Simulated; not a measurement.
# CaHg (Pm-3m): vibrational entropy S against temperature, fitted and tested on a withheld row

System: CaHg (Pm-3m), 1 Ca and 1 Hg in the cell. Cell as run: a = 3.718, b = 3.718, c = 3.718 Å, angles 90.0, 90.0, 90.0°, 2 atoms. From the study “CaHg (Pm-3m): phonons and vibrational spectra”.

Method: DFT PBEsol, scalar-relativistic, plane waves, PAW; PAW set soft_1. Settings shared by all rows: cutoff 420 eV, 12×12×12 k-mesh, 4×4×4 q-mesh, Methfessel-Paxton occupations, smearing width 0.2 eV, PAW set soft 1. Spin-orbit coupling is left out, which can matter for the heavy elements here. These are harmonic frequencies at zero temperature: anharmonic shifts, linewidths and thermal expansion are left out.

Harmonic thermodynamic functions per atom, from the density of states. Interpolated from a 4×4×4 q mesh.

Computed values, one withheld:

```csv
temperature (K),vibrational entropy S (J/mol-atom/K)
0,0.00
50,10.81
100,22.76
200,38.18
300,47.91
400,54.94
500,?
600,64.96
700,68.78
800,72.10
900,75.03
1000,77.65
```

**Question.** Choose a law, fit it, and give the withheld vibrational entropy S (temperature = 500 K).

**Law.** At high temperature the harmonic entropy is S = 3R [ln(T/θ₀) + 1] + b/T², with kθ₀ the geometric mean of ħω, so S − 3R ln T is a straight line in 1/T² (3R = 24.943 J/(mol K), T in K). Only rows from 300 K up are used. In symbols, S − 3R ln T = c0 + c1 (10⁴/T²), with vibrational entropy S in J/mol-atom/K.

**Fit.** Least squares on 7 rows: the means are 0.0371096 for 10⁴/T² and -94.5759 for S − 3R ln T; the sums about the means are Sxx = 0.00829651 and Sxy = 0.0237705. So c1 = Sxy/Sxx = 2.8651 and c0 = -94.5759 − c1 × 0.0371096 = -94.6822.

```
temperature (K)    10⁴/T²  S − 3R ln T  computed     fit  computed − fit
            300   0.11111     -94.3617     47.91  47.908           0.002
            400    0.0625     -94.5075     54.94  54.944          -0.004
            600  0.027778     -94.6012     64.96  64.959           0.001
            700  0.020408     -94.6262     68.78  68.782          -0.002
            800  0.015625     -94.6369     72.10  72.100           0.000
            900  0.012346     -94.6449     75.03  75.028           0.002
           1000      0.01     -94.6529     77.65  77.649           0.001
```

The intercept is 3R (1 − ln θ₀), so θ₀ = exp(1 − c0/3R) = 121 K, or 84.1 cm⁻¹.

**Prediction.** At temperature = 500 K, 10⁴/T² = 0.04, the fit gives S − 3R ln T = -94.5676, so the law predicts 60.446 J/mol-atom/K. The computed value is 60.45 J/mol-atom/K, within one unit of its last digit of the prediction. The row lies between fitted rows, so this is an interpolation.

Measured cost: 12 min on 4 threads of Arm Neoverse N1, shared host (DFPT phonons, PBEsol, CaHg, 2 atoms, k-mesh 12×12×12, cutoff 420 eV, q-mesh 4×4×4).

[Logs are printed without paths, hosts, clocks, repeated set-up lines and the standing remarks that a program may print on its own settings, such as how far it seeks lower states.]

[Hosts, paths, dates, database ids (printed as entryN), source tags and the programs' standing remarks are cut or masked in the printed files.]
